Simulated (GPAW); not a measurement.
**Optical response of WC (Qusongite)**

Aim: the dielectric function of WC (Qusongite), and the optical constants that follow from it.

Calculated with GPAW 26.7.0; DFT, PBE, plane-wave PAW (GPAW data sets), scalar-relativistic, RPA, optical limit.

Report form: the programs' logs are mostly left out.

## 1. Starting point

Symmetry: P-6m2, No. 187, hexagonal system. Conventional cell: a = 2.907 Å, b = 2.907 Å, c = 2.837 Å, α = 90.00°, β = 90.00°, γ = 120.00°. W has 6 C at 2.20 Å nearest. C has 6 W at 2.20 Å nearest. Farther neighbours are not listed.

## 2. Ground state

First the ground state: is it a metal or has it a gap?

This step: DFT, PBE, plane-wave PAW (GPAW data sets), scalar-relativistic, ground state (GPAW 26.7.0).

Contents of gs.py:

```python
from ase import Atoms
from ase.dft.bandgap import bandgap
from gpaw import GPAW, PW, FermiDirac

atoms = Atoms(['W', 'C'],
              cell=[[2.906500000000, 0.000000000000, 0.000000000000],
                    [-1.453250000000, 2.517102836100, 0.000000000000],
                    [0.000000000000, 0.000000000000, 2.836600000000]],
              scaled_positions=[[0.000000000000, 0.000000000000, 0.000000000000],
                                [0.666666666667, 0.333333333333, 0.500000000000]],
              pbc=[True, True, True])
atoms.calc = GPAW(mode=PW(500), xc='PBE', kpts={'size': (9, 9, 8), 'gamma': True},
                  occupations=FermiDirac(0.05), maxiter=150, txt='gs.txt')
print('energy (eV)', atoms.get_potential_energy())
print('Fermi level (eV)', atoms.calc.get_fermi_level())
print('valence electrons', atoms.calc.get_number_of_electrons())
print('gap (eV)', bandgap(atoms.calc, output=None)[0])
print('direct gap (eV)', bandgap(atoms.calc, direct=True, output=None)[0])
atoms.calc.write('gs.gpw')
```

Command:

```bash
> OMP_NUM_THREADS=1 python gs.py
```

The job ended after 6.9 s (1 thread of Arm Neoverse V2, shared host; peak memory 0.13 GiB).

This step gave:

```
energy       : -21.10 eV
Fermi energy : 14.14 eV
electrons    : 18
```

There are states at the Fermi level within the smearing, so the occupations stay smeared and the carriers get a Drude term.

## 3. Bands for the response

The response needs many more empty bands than the density does.

This step: DFT, PBE, plane-wave PAW (GPAW data sets), scalar-relativistic, bands at fixed density (GPAW 26.7.0).

Contents of nscf.py:

```python
from ase.dft.bandgap import bandgap
from gpaw import GPAW, FermiDirac

calc = GPAW('gs.gpw').fixed_density(kpts={'size': (14, 14, 12), 'gamma': True}, nbands=28, convergence={'bands': 22},
                                    occupations=FermiDirac(0.05), txt='nscf.txt')
print('gap (eV)', bandgap(calc, output=None)[0])
print('direct gap (eV)', bandgap(calc, direct=True, output=None)[0])
print('top band over the Fermi level (eV)', min(calc.get_eigenvalues(kpt=k)[21] for k in range(len(calc.get_ibz_k_points()))) - calc.get_fermi_level())
calc.write('full.gpw', mode='all')
```

Command:

```bash
> OMP_NUM_THREADS=1 python nscf.py
```

Wall time 24 s (1 thread); peak memory 0.19 GiB.

## 4. Dielectric function, RPA

Local fields let the induced charge screen the field inside the cell, which as a rule lowers ε, most along directions where the density is uneven.

This step: DFT, PBE, plane-wave PAW (GPAW data sets), scalar-relativistic, RPA, optical limit (GPAW 26.7.0).

Contents of df.py:

```python
from gpaw.response.df import DielectricFunction

df = DielectricFunction('full.gpw', frequencies={'type': 'nonlinear', 'domega0': 0.03, 'omega2': 8},
                        ecut=60,
                        eta=0.15,
                        nbands=22,
                        rate=0.1,
                        txt='df.txt')
for direction in ['x', 'z']:
    df.get_dielectric_function(xc='RPA', direction=direction, filename=f'df_{direction}.csv')
```

Command:

```bash
> OMP_NUM_THREADS=1 python df.py
```

Elapsed: 5.9 s, on 1 thread; peak memory 0.23 GiB.

The Im ε has structure finer than the step of the table below, so its rows give means over 0.5 eV, whole bins alone (the curve runs from 0.305 to 21.9 eV). Peaks (eV: height): E ∥ x 3.98: 16.4, 7.15: 12.5; E ∥ z 2.10: 15.5, 2.98: 21.8, 3.68: 20.1, 5.17: 15.7, 5.82: 15.3, 7.32: 16.9.

Sum at mesh points, not converged in k. Table of Im ε by photon energy; means over each step:

```tsv
photon energy (eV)	E ∥ x	E ∥ z
1.0	8.62	4.81
1.5	6.42	6.06
2.0	10.3	13.4
2.5	11.0	14.5
3.0	14.5	21.0
3.5	15.7	18.6
4.0	15.8	15.4
4.5	15.8	12.7
5.0	12.6	14.1
5.5	10.8	13.4
6.0	9.20	12.9
6.5	10.4	10.9
7.0	11.9	13.2
7.5	11.4	15.5
8.0	11.4	10.5
8.5	10.1	6.56
9.0	7.74	4.94
9.5	6.48	4.60
10.0	5.83	3.78
10.5	5.31	3.71
11.0	4.76	3.72
11.5	4.48	4.80
12.0	3.46	4.63
12.5	2.34	4.85
13.0	1.85	4.62
13.5	1.68	3.26
14.0	1.92	3.30
14.5	1.93	3.21
15.0	2.06	3.00
15.5	2.40	2.26
16.0	2.44	1.70
16.5	2.03	1.29
17.0	1.78	1.21
17.5	1.90	1.37
18.0	1.67	1.40
18.5	1.27	1.19
19.0	0.932	0.998
19.5	0.874	0.954
20.0	1.03	0.923
20.5	0.914	1.10
21.0	0.837	1.05
21.5	0.755	1.02
```

Values under 1 per cm are given as 1; sum at mesh points, not converged in k. Absorption coefficient against photon energy:

```tsv
photon energy (eV)	E ∥ x (1/cm)	E ∥ z (1/cm)
1.01	1.2e5	71649
1.99	2.7e5	2.8e5
3.02	5.3e5	7.6e5
3.98	9.1e5	1.1e6
4.98	1.1e6	1.0e6
6.02	1.1e6	1.6e6
6.99	1.5e6	1.5e6
8.03	2.0e6	2.5e6
9.02	2.3e6	2.0e6
10.03	2.2e6	1.8e6
11.03	2.3e6	1.6e6
12.02	2.5e6	2.1e6
13.00	2.1e6	2.7e6
14.04	1.8e6	2.4e6
14.96	1.6e6	2.7e6
16.03	2.2e6	2.5e6
16.96	2.0e6	2.1e6
18.05	2.3e6	2.2e6
18.97	2.1e6	2.0e6
20.06	1.9e6	1.8e6
20.95	1.9e6	2.0e6
```

Sum at mesh points, not converged in k. Table of Im ε, E ∥ x by photon energy; read off at these points:

```tsv
photon energy (eV)	without local fields	with local fields
0.50	17.5	17.5
1.00	7.83	7.78
1.50	5.68	5.62
2.00	11.4	11.3
2.50	11.4	11.2
3.00	14.4	14.2
3.22	16.5	16.4
3.50	15.6	15.7
4.00	16.3	16.4
4.50	15.8	16.2
5.00	11.5	11.9
5.50	10.3	10.6
6.00	8.97	8.97
6.50	10.6	10.5
7.00	12.2	11.9
7.15	12.7	12.5
7.50	11.5	11.2
8.00	11.8	11.2
8.50	10.3	9.95
9.00	7.96	7.75
9.50	6.69	6.54
10.00	5.85	5.81
10.50	5.32	5.39
11.00	4.78	4.78
11.50	4.37	4.49
12.00	3.27	3.41
12.50	2.19	2.31
13.00	1.85	1.86
13.50	1.66	1.62
14.00	2.10	1.91
14.50	2.18	1.96
15.00	2.26	2.03
15.50	2.58	2.36
16.00	2.66	2.51
16.50	2.10	2.06
17.00	1.81	1.76
17.50	1.95	1.90
18.00	1.62	1.63
18.50	1.25	1.25
19.00	0.927	0.902
19.50	0.914	0.844
20.00	1.21	1.07
20.50	0.938	0.891
21.00	0.833	0.834
21.50	0.734	0.756
```

The loss function −Im 1/ε at q → 0 has structure finer than the step of the table below, so its rows give means over 1 eV, whole bins alone (the curve runs from 0.305 to 21.9 eV). Peaks (eV: height): E ∥ x 14.9: 0.523, 19.7: 0.820; E ∥ z 10.9: 0.266, 20.2: 0.839.

Sum at mesh points, not converged in k. Loss function −Im 1/ε at q → 0 against energy loss; means over each step:

```tsv
energy loss (eV)	E ∥ x	E ∥ z
1	0.0547	0.0156
2	0.0272	0.0196
3	0.0358	0.0337
4	0.0509	0.0599
5	0.0754	0.0634
6	0.0961	0.0789
7	0.0812	0.0729
8	0.0870	0.0717
9	0.107	0.131
10	0.137	0.202
11	0.155	0.250
12	0.150	0.200
13	0.243	0.181
14	0.407	0.236
15	0.439	0.216
16	0.360	0.233
17	0.419	0.401
18	0.388	0.451
19	0.526	0.543
20	0.749	0.757
21	0.845	0.710
```

The reflectivity at normal incidence has structure finer than the step of the table below, so its rows give means over 1 eV, whole bins alone (the curve runs from 0.305 to 21.9 eV). Peaks (eV: height): E ∥ x 4.6: 46.8, 8.5: 52.1, 12.1: 58.2, 16.6: 39.6, 18.9: 49.1, 20.4: 37.3; E ∥ z 2.0: 47.0, 3.0: 50.2, 3.9: 50.1, 5.9: 48.1, 8.3: 59.8, 13.2: 48.5, 16.1: 56.5.

Sum at mesh points, not converged in k. Table of reflectivity at normal incidence by photon energy; means over each step:

```tsv
photon energy (eV)	E ∥ x (%)	E ∥ z (%)
1	38.9	38.7
2	40.2	45.7
3	43.5	48.4
4	44.7	45.0
5	43.8	43.3
6	37.0	43.4
7	41.8	44.5
8	46.4	58.3
9	50.1	52.3
10	47.3	42.5
11	47.4	31.2
12	54.6	35.5
13	52.2	43.6
14	35.4	41.4
15	28.7	46.8
16	33.5	54.5
17	35.5	46.5
18	40.9	40.8
19	45.2	42.6
20	34.5	34.5
21	35.4	33.3
```

From ε follow the optical constants at some laser and lamp lines:

```tsv
wavelength (nm)	n x	k x	R (%) x	1/α x	n z	k z	R (%) z	1/α z
1550	3.08	1.804	38.1	68 nm	4.25	0.526	38.9	234 nm
1064	3.52	1.018	34.4	83 nm	4.29	0.418	39.1	203 nm
800	3.87	0.707	36.1	90 nm	5.03	0.599	45.2	106 nm
532	4.07	1.247	40.3	34 nm	4.54	1.231	43.6	34 nm
405	4.15	1.743	43.8	18 nm	4.30	2.508	50.0	13 nm
308	3.58	2.296	45.4	11 nm	2.81	2.609	47.3	9.4 nm
193	2.77	1.733	35.6	8.9 nm	2.58	2.153	40.9	7.1 nm
```

A polished face would reflect 43 % of daylight and look light grey (CIE x = 0.311, y = 0.320 under D65).

## 5. Outcome

**Reading.** At this level (PBE, RPA) WC is a metal. The mesh is too coarse to trust the carriers' weight, the reflectivity or the colour to better than tens of per cent. A polished face would reflect 43 % of daylight and look light grey (CIE x = 0.311, y = 0.320 under D65). The carriers' damping of 0.1 eV is typed, not computed; it shapes the response at the lowest energies. Spin-orbit coupling is left out although heavy atoms are present. In this version of GPAW the matrix elements of the optical limit are incomplete, which can lower ε − 1 by up to a tenth where first-row anions or d states rule, and shift it by more in d metals. GPAW's carrier term has the form −ωp²/(ω + i·rate)², which damps like twice the rate and fails at low energy, so the curves leave the lowest energies out. The sum runs over mesh points 0.18 Å⁻¹ apart with no interpolation, so peaks are partly noise of the mesh, and the Drude plasma energy, a sum over the Fermi surface, isn't converged.

[Machine, clock and banner lines and Python warnings are left out of the logs.]

[Logs are printed without paths, hosts, clocks, repeated set-up lines and the standing remarks that a program may print on its own settings, such as how far it seeks lower states.]

[Hosts, paths, dates, database ids (printed as entryN), source tags and the programs' standing remarks are cut or masked in the printed files.]
